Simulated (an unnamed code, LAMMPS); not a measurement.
**K+ BF4- in vinylene carbonate and gamma-butyrolactone and propylene carbonate on LiCl(100) at 330 K (161 atoms) in motion**

Wanted: a short trajectory of K+ BF4- in vinylene carbonate and gamma-butyrolactone and propylene carbonate on LiCl(100) at 330 K (161 atoms) with its pair distributions.

Method: Kohn-Sham DFT, LDA, PAW (set soft_2), plane waves, in the unnamed code.

This is a report of a sequence of runs, with most program output left out.

## Step 1: The starting structure

The cell holds 161 atoms: 32 Li, 32 Cl, 25 C, 18 O, 30 H, 4 B, 16 F and 4 K. Its edges and angles: a = 10.280 Å, b = 10.280 Å, c = 22.120 Å, α = 90.0°, β = 90.0°, γ = 90.0°. It derives from LiCl (LiCl(100), 4 layers, 2 x 2 surface cells, a = 5.14 A). 3 vinylene carbonate, 3 gamma-butyrolactone, 1 propylene carbonate, 4 K+, 4 BF4- placed at random, at 1.49 g/cm³, on a fixed slab of LiCl(100), 4 layers, 2 x 2 surface cells, a = 5.14 Å, filling the gap to the slab's periodic image; overlaps pushed apart, then 10 ps at 550 K with stiff harmonic cages for PF6 and BF4 with UFF radii; Joung-Cheatham ions (J. Phys. Chem. B 112, 9020 (2008)); MMFF94 bonds, angles, torsions, charges and radii (Halgren, J. Comput. Chem. 17, 490 (1996)) in harmonic and 12-6 forms; charges of ions scaled by 0.8. Snapshot after 30 ps at 330 K and fixed volume. Regions: solid, 64 atoms (32 Li and 32 Cl); liquid, 97 atoms (25 C, 18 O, 30 H, 4 B, 16 F and 4 K).

What the set-up can't give: The network of contacts between molecules at the start is that of the classical potential that made the cell. The functional has no dispersion term, which matters for the binding between molecules or layers, where LDA binds through overlap of densities alone. The Brillouin zone is sampled at Γ only, in a cell whose shortest periodic width is 10 Å.

## Step 2: How the cell was made

A classical potential supplies the starting structure, since it reaches far longer times than DFT.

This step: classical MD, stiff harmonic cages for PF6 and BF4 with UFF radii; Joung-Cheatham ions (J. Phys. Chem. B 112, 9020 (2008)); MMFF94 bonds, angles, torsions, charges and radii (Halgren, J. Comput. Chem. 17, 490 (1996)) in harmonic and 12-6 forms; charges of ions scaled by 0.8 (LAMMPS 22 Jul 2025 - Update 4).

Input file in.lmp:

```
# K+ BF4- in vinylene carbonate and gamma-butyrolactone and propylene carbonate on LiCl(100)
units real
atom_style full
boundary p p p
bond_style harmonic
angle_style harmonic
dihedral_style opls
improper_style harmonic
special_bonds lj 0 0 0.5 coul 0 0 0.75
read_data data.lmp
group solid id <= 64
group liq subtract all solid
fix hold solid setforce 0 0 0
neigh_modify exclude group solid solid
neigh_modify delay 0 every 1 check yes one 4000
comm_modify cutoff 12.0
timestep 0.5
thermo_style custom step time temp pe press density
compute tl liq temp
thermo_modify temp tl
thermo_modify norm yes
# push overlapping molecules apart
pair_style soft 2.6
pair_coeff * * 0.0
variable a equal ramp(1,60)
fix ad all adapt 1 pair soft a * * v_a
velocity liq create 550 720197 mom yes dist gaussian
fix lim liq nve/limit 0.03
fix lan liq langevin 550 550 50 720198 zero yes
thermo 1000
run 3000 post no
unfix ad
pair_style lj/cut/coul/long 9.0
pair_modify mix arithmetic
# [... 29 lines left out ...]
compute msd liq msd com yes
thermo 7500
fix md liq nvt temp 330 330 100
run 30000 post no
print "== T330: mean square displacement over the hold $(c_msd[4]:%.2f) A^2"
unfix md
uncompute msd
write_dump all custom T330.dump id type xs ys zs modify sort id
```

The run is started by

```
$ lmp -in in.lmp -log none -nocite
```

The input also reads data.lmp (atoms, bonds and types; not printed here).

## Step 3: Single point at the start

The forces at the start show how far the geometry lies from a minimum of this functional.

Input file input.yaml:

```yaml
crystal:
  lattice:
    - [10.28, 0.0, 0.0]
    - [0.0, 10.28, 0.0]
    - [0.0, 0.0, 22.11963]
  atoms:
    - { symbol: Li, position: [0.0, 0.0, 0.0] }
    - { symbol: Cl, position: [0.25, 0.0, 0.0] }
    - { symbol: Li, position: [0.0, 0.25, 0.11619] }
    - { symbol: Cl, position: [0.25, 0.25, 0.11619] }
    - { symbol: Li, position: [0.25, 0.0, 0.11619] }
    - { symbol: Cl, position: [0.0, 0.0, 0.11619] }
    - { symbol: Li, position: [0.25, 0.25, 0.0] }
    - { symbol: Cl, position: [0.0, 0.25, 0.0] }
    - { symbol: Li, position: [0.0, 0.0, 0.23237] }
    - { symbol: Cl, position: [0.25, 0.0, 0.23237] }
    - { symbol: Li, position: [0.0, 0.25, 0.34856] }
    - { symbol: Cl, position: [0.25, 0.25, 0.34856] }
    - { symbol: Li, position: [0.25, 0.0, 0.34856] }
    - { symbol: Cl, position: [0.0, 0.0, 0.34856] }
    - { symbol: Li, position: [0.25, 0.25, 0.23237] }
    - { symbol: Cl, position: [0.0, 0.25, 0.23237] }
    - { symbol: Li, position: [0.0, 0.5, 0.0] }
    - { symbol: Cl, position: [0.25, 0.5, 0.0] }
    - { symbol: Li, position: [0.0, 0.75, 0.11619] }
    - { symbol: Cl, position: [0.25, 0.75, 0.11619] }
    - { symbol: Li, position: [0.25, 0.5, 0.11619] }
    - { symbol: Cl, position: [0.0, 0.5, 0.11619] }
    - { symbol: Li, position: [0.25, 0.75, 0.0] }
    - { symbol: Cl, position: [0.0, 0.75, 0.0] }
    - { symbol: Li, position: [0.0, 0.5, 0.23237] }
    - { symbol: Cl, position: [0.25, 0.5, 0.23237] }
    - { symbol: Li, position: [0.0, 0.75, 0.34856] }
    - { symbol: Cl, position: [0.25, 0.75, 0.34856] }
    - { symbol: Li, position: [0.25, 0.5, 0.34856] }
    - { symbol: Cl, position: [0.0, 0.5, 0.34856] }
    - { symbol: Li, position: [0.25, 0.75, 0.23237] }
    - { symbol: Cl, position: [0.0, 0.75, 0.23237] }
    [... 123 atom lines left out ...]
    - { symbol: F, position: [0.27427, 0.52794, 0.81756] }
    - { symbol: F, position: [0.17717, 0.70057, 0.7698] }
    - { symbol: K, position: [0.7938, 0.03966, 0.57425] }
    - { symbol: K, position: [0.27298, 0.28981, 0.48821] }
    - { symbol: K, position: [0.48296, 0.72347, 0.84489] }
    - { symbol: K, position: [0.47458, 0.88079, 0.56263] }
kpoints:
  mp_grid: { grid: [1, 1, 1] }
hamiltonian:
  xc: lda
scf:
  occupations: { method: gaussian, width: 0.05 }
output:
  forces: true
```

The run is started by

```
$ dft run input.yaml --threads 4 --pin off --max-ram 8192MiB --backend cpu --events-out ev --progress --plain --runs-dir out
```

Elapsed: 20 s, on 4 threads of Intel Xeon Platinum 8375C at 2.90GHz (Ice Lake), shared host; peak memory 3.3 GiB; 76 s of CPU time.

Read from the output:

- free energy: -75807.4493 eV
- free energy per atom: -470.8537 eV/atom
- SCF cycles: 11
- r.m.s. force component: 1.023 eV/Å
- longest force: 5.512 eV/Å
- Fermi energy: 2.387 eV

The r.m.s. force component of 1.0 eV/Å sets the starting point.

Neighbours are counted within 2.98 Å (Cl-Li), 3.57 Å (Cl-K), 1.34 Å (H-C), 1.82 Å (C-C), 1.73 Å (C-O), 3.18 Å (O-K), 1.72 Å (F-B), 3.04 Å (F-K), cutoffs set anew for this text.

Length of the force by element and coordination:

```tsv
element	coordination	atoms	mean length of the force (eV/Å)	spread	least	most
B	all	4	2.44	0.577	1.56	3.14
C	all	25	2.73	1.21	0.827	5.51
C	3	13	3.11	1.23	0.935	5.51
C	4	12	2.32	1.04	0.827	4.88
Cl	all	32	0.0871	0.0737	0.0121	0.293
Cl	5	14	0.133	0.0496	0.0303	0.210
Cl	6	18	0.0516	0.0697	0.0121	0.293
F	all	16	1.19	0.417	0.371	1.76
F	1	5	1.25	0.479	0.371	1.71
F	2	9	1.22	0.373	0.711	1.76
F	3	2	0.956	0.355	0.601	1.31
H	all	30	1.22	0.893	0.27	4.66
K	all	4	0.327	0.117	0.210	0.518
K	6	3	0.366	0.110	0.265	0.518
K	7	1	0.210	0	0.210	0.210
Li	all	32	0.191	0.178	0.008	0.581
Li	5	16	0.346	0.122	0.163	0.581
Li	6	16	0.0364	0.0234	0.008	0.0826
O	all	18	2.89	0.703	1.32	4.10
O	2	15	2.94	0.724	1.32	4.10
O	3	3	2.63	0.517	1.93	3.17
```

## Step 4: Dynamics at 330 K

A Langevin thermostat couples each atom to a heat bath, at the price of damped dynamics. The time step is 0.5 fs, short enough for the stretching of bonds to hydrogen.

input.yaml: that of step 3 with these lines changed.

```diff
@@ -15 +15,8 @@
   forces: true
+md:
+  timestep: 0.5
+  n_steps: 118
+  ensemble: nvt_langevin
+  temperature: 330
+  initial_velocities: maxwell_boltzmann
+  seed: 9836
```

The job ended after 22 min (4 threads; peak memory 3.6 GiB; 84 min of CPU time).

The program notes that it switched symmetry off.

The trajectory, sampled:

```tsv
time (fs)	T (K)	potential (meV/atom)
0.0	328	0.0
4.0	401	-7.9
8.0	429	-13.0
12.0	441	-15.7
15.5	417	-12.2
19.5	374	-7.9
23.5	350	-5.8
27.5	354	-7.4
31.5	345	-7.8
35.5	315	-3.3
39.5	307	-2.1
43.5	318	-2.3
47.0	348	-4.9
51.0	359	-6.6
55.0	376	-9.0
59.0	350	-7.1
```

Mean square displacement from the first frame to the last: Li 0.14 Å², Cl 0.039 Å², C 0.053 Å², O 0.085 Å², H 0.24 Å², B 0.019 Å², F 0.046 Å², K 0.050 Å².

The mean square displacement by time lag; 7 of 8 lines:

```tsv
time lag (fs)	B (Å²)	C (Å²)	Cl (Å²)	F (Å²)	H (Å²)	K (Å²)	Li (Å²)
0.5	2.1e-5	2.2e-5	4.7e-6	1.3e-5	2.4e-4	4.5e-6	2.6e-5
1.5	1.9e-4	2.0e-4	4.2e-5	1.2e-4	0.00208	4.1e-5	2.4e-4
2.5	5.1e-4	5.4e-4	1.2e-4	3.3e-4	0.00551	1.1e-4	6.5e-4
4.0	0.00126	0.00132	3.0e-4	8.3e-4	0.0127	2.9e-4	0.00165
5.0	0.00191	0.00199	4.6e-4	0.00128	0.0181	4.5e-4	0.00256
6.5	0.00305	0.00314	7.6e-4	0.00214	0.0263	7.5e-4	0.00429
7.5	0.00388	0.00398	0.00101	0.00281	0.0316	9.9e-4	0.00566
8.5	0.00472	0.00485	0.00128	0.00357	0.0367	0.00127	0.00722
10.0	0.00595	0.00619	0.00175	0.00483	0.0446	0.00174	0.00985
11.0	0.00670	0.00709	0.00210	0.00575	0.0502	0.00209	0.0118
12.5	0.00768	0.00843	0.00267	0.00722	0.0592	0.00269	0.0150
13.5	0.00822	0.00929	0.00308	0.00826	0.0652	0.00312	0.0173
15.0	0.00880	0.0105	0.00375	0.00987	0.0734	0.00383	0.0210
16.0	0.00904	0.0113	0.00422	0.0110	0.0780	0.00434	0.0235
17.0	0.00916	0.0121	0.00472	0.0121	0.0814	0.00488	0.0262
18.5	0.00914	0.0132	0.00550	0.0138	0.0848	0.00575	0.0304
19.5	0.00903	0.0139	0.00605	0.0149	0.0861	0.00637	0.0332
21.0	0.00876	0.0150	0.00691	0.0165	0.0878	0.00735	0.0376
22.0	0.00856	0.0157	0.00750	0.0176	0.0892	0.00804	0.0406
23.0	0.00837	0.0164	0.00812	0.0187	0.0911	0.00875	0.0437
24.5	0.00819	0.0174	0.00908	0.0202	0.0951	0.00988	0.0483
25.5	0.00816	0.0181	0.00974	0.0212	0.0983	0.0107	0.0514
27.0	0.00833	0.0192	0.0108	0.0227	0.103	0.0119	0.0560
28.0	0.00861	0.0199	0.0115	0.0236	0.106	0.0128	0.0592
29.5	0.00930	0.0210	0.0126	0.0248	0.110	0.0141	0.0639
```

The drift taken off is the plain mean over atoms, not the centre of mass, so with hydrogen in the cell the heavy atoms' values at short lags are too large.

Over the second half of 59 fs the temperature averages 339 K with swings of 23 K r.m.s. From first frame to last H has the largest mean square displacement, 0.24 Å² at the end; the farthest move is 0.85 Å. The count of bonds goes from 294 in the first frame to 292 in the last, by one set of cutoffs: 5 pairs passed out of them and 3 came within. The run spans 0.06 ps, too short for its means to be equilibrium values.

## Step 5: Local order late in the run

The g(r) is a mean over the second half; what follows it is taken at the last frame.

Bonds before and after, by the cutoffs listed below:

```tsv
pair	bonds before	bonds after	mean before (Å)	mean after (Å)	spread before (Å)	spread after (Å)
Cl-Li	176	175	2.570	2.572	0.000	0.206
Cl-K	2	2	3.286	3.286	0.161	0.101
Li-O	1	1	2.261	1.667	0.000	0.000
Li-F	1	2	2.215	2.109	0.000	0.148
H-C	30	30	1.095	1.099	0.044	0.030
C-C	14	14	1.460	1.473	0.082	0.106
C-O	29	29	1.348	1.315	0.069	0.072
O-K	10	9	2.784	2.770	0.158	0.163
F-B	16	16	1.408	1.403	0.030	0.035
F-K	15	14	2.786	2.743	0.184	0.134
```

Density 1.76 g/cm³, 14.52 Å³ an atom.

Mean of 13 frames. g(r), total and by pair (bins of 0.2 Å):

```tsv
r (Å)	total	Cl-Cl	Cl-Li	Cl-H	Cl-C	Cl-O	Cl-F
1.00	0.84	0.00	0.00	0.00	0.00	0.00	0.00
1.20	1.35	0.00	0.00	0.00	0.00	0.00	0.00
1.40	1.56	0.00	0.00	0.00	0.00	0.00	0.00
1.60	0.29	0.00	0.00	0.00	0.00	0.00	0.00
1.80	0.25	0.00	0.00	0.00	0.00	0.00	0.00
2.00	0.33	0.00	0.00	0.00	0.00	0.00	0.00
2.20	1.52	0.00	2.52	0.00	0.00	0.00	0.00
2.40	1.40	0.00	8.45	0.00	0.00	0.00	0.00
2.60	1.09	0.00	8.49	0.14	0.00	0.00	0.00
2.80	0.85	0.00	4.06	0.17	0.00	0.00	0.00
3.00	0.78	0.00	1.03	0.06	0.00	0.00	0.00
3.20	0.94	0.10	0.09	0.09	0.00	0.21	0.24
3.40	1.04	2.65	0.00	0.15	0.28	0.44	0.85
3.60	1.55	13.30	0.00	0.26	0.31	0.37	0.31
3.80	1.08	5.49	0.12	0.29	0.21	0.26	0.25
4.00	0.85	0.48	0.55	0.25	0.23	0.44	0.43
4.20	0.96	0.00	2.20	0.24	0.31	0.20	0.41
4.40	0.98	0.00	3.17	0.10	0.25	0.38	0.20
4.60	0.97	0.00	2.30	0.11	0.30	0.07	0.09
4.80	0.92	0.28	0.55	0.25	0.43	0.30	0.21
5.00	0.92	2.05	0.10	0.24	0.15	0.61	0.50
5.20	0.98	2.49	0.45	0.28	0.14	0.26	0.28
5.40	1.06	0.67	2.22	0.35	0.26	0.53	0.53
5.60	1.23	0.02	4.98	0.42	0.37	0.18	0.28
5.80	1.25	0.02	5.38	0.30	0.43	0.41	0.41
6.00	1.08	1.06	2.47	0.36	0.43	0.75	0.94
6.20	1.17	5.27	0.45	0.48	0.52	0.78	0.69
6.40	1.09	4.77	0.06	0.45	0.41	0.43	0.60
```

Bonds by pair of elements; cutoffs follow the first minimum of g(r), held within bounds set by covalent radii, and pairs that aren't listed don't count as bonded:

```tsv
pair A-B	cutoff (Å)	bonds	mean length (Å)	spread (Å)	shortest (Å)	B about A	A about B
Cl-Li	3.06	175	2.57	0.206	2.22	5.47	5.47
Cl-K	3.73	2	3.29	0.101	3.19	0.062	0.5
Li-O	2.58	1	1.67	0	1.67	0.031	0.056
Li-F	2.46	2	2.11	0.148	1.96	0.062	0.125
H-C	1.34	30	1.10	0.03	1.03	1	1.2
C-C	1.85	14	1.47	0.106	1.29	1.12	1.12
C-O	1.73	29	1.31	0.072	1.17	1.16	1.61
O-K	3.15	9	2.77	0.163	2.54	0.5	2.25
F-B	1.72	16	1.40	0.035	1.33	1	4
F-K	3.18	14	2.74	0.134	2.62	0.875	3.5
```

How many atoms have how many bonded neighbours:

```tsv
element	mean	1	2	3	4	5	6	7	8
B	4	0	0	0	4	0	0	0	0
C	3.48	0	0	13	12	0	0	0	0
Cl	5.53	0	0	0	1	13	18	0	0
F	2	4	8	4	0	0	0	0	0
H	1	30	0	0	0	0	0	0	0
K	6.25	0	0	0	0	2	0	1	1
Li	5.56	0	0	0	1	12	19	0	0
O	2.17	0	15	3	0	0	0	0	0
```

Bond angles (no mean is given where the spread exceeds 20°):

```tsv
angle	count	mean (°)	spread (°)
Li-Cl-Li	396	-	-
Cl-Li-Cl	396	-	-
C-C-H	43	116	10.2
F-K-O	32	-	-
F-B-F	24	109	4.5
```

Bond length by coordination (bonds to H left out):

```tsv
element	coordination	atoms	mean bond length (Å)
C	3	13	1.31
C	4	12	1.50
Cl	4	1	2.55
Cl	5	13	2.57
Cl	6	18	2.59
F	1	4	1.41
F	2	8	2.07
F	3	4	2.19
K	5	2	2.76
K	7	1	2.80
K	8	1	2.84
Li	4	1	2.52
Li	5	12	2.55
Li	6	19	2.57
O	2	15	1.56
O	3	3	2.00
```

Rings of the network by King's shortest-path rule, up to 12 atoms, one path for each pair of neighbours; H, halogens, alkali and alkaline-earth atoms are left out, and the last column divides by all other atoms, bonded or not:

```tsv
ring size (atoms)	rings	per network atom
5	7	0.149
```

With the cutoffs above, all B atoms have 4, 52 % of C atoms have 3, 56 % of Cl atoms have 6 and 50 % of F atoms have 2 bonded neighbours. All rings counted have 5 atoms.

[end of part 1 of 2]

[Logs are printed without paths, hosts, clocks, repeated set-up lines and the standing remarks that a program may print on its own settings, such as how far it seeks lower states.]

[Hosts, paths, dates, database ids (printed as entryN), source tags and the programs' standing remarks are cut or masked in the printed files.]

[The MMFF94 radii named for the starting cell were scaled by 0.96; in molecules described by MMFF94, hydrogen bound to N, O or S took a small fixed 12-6 site in their place.]
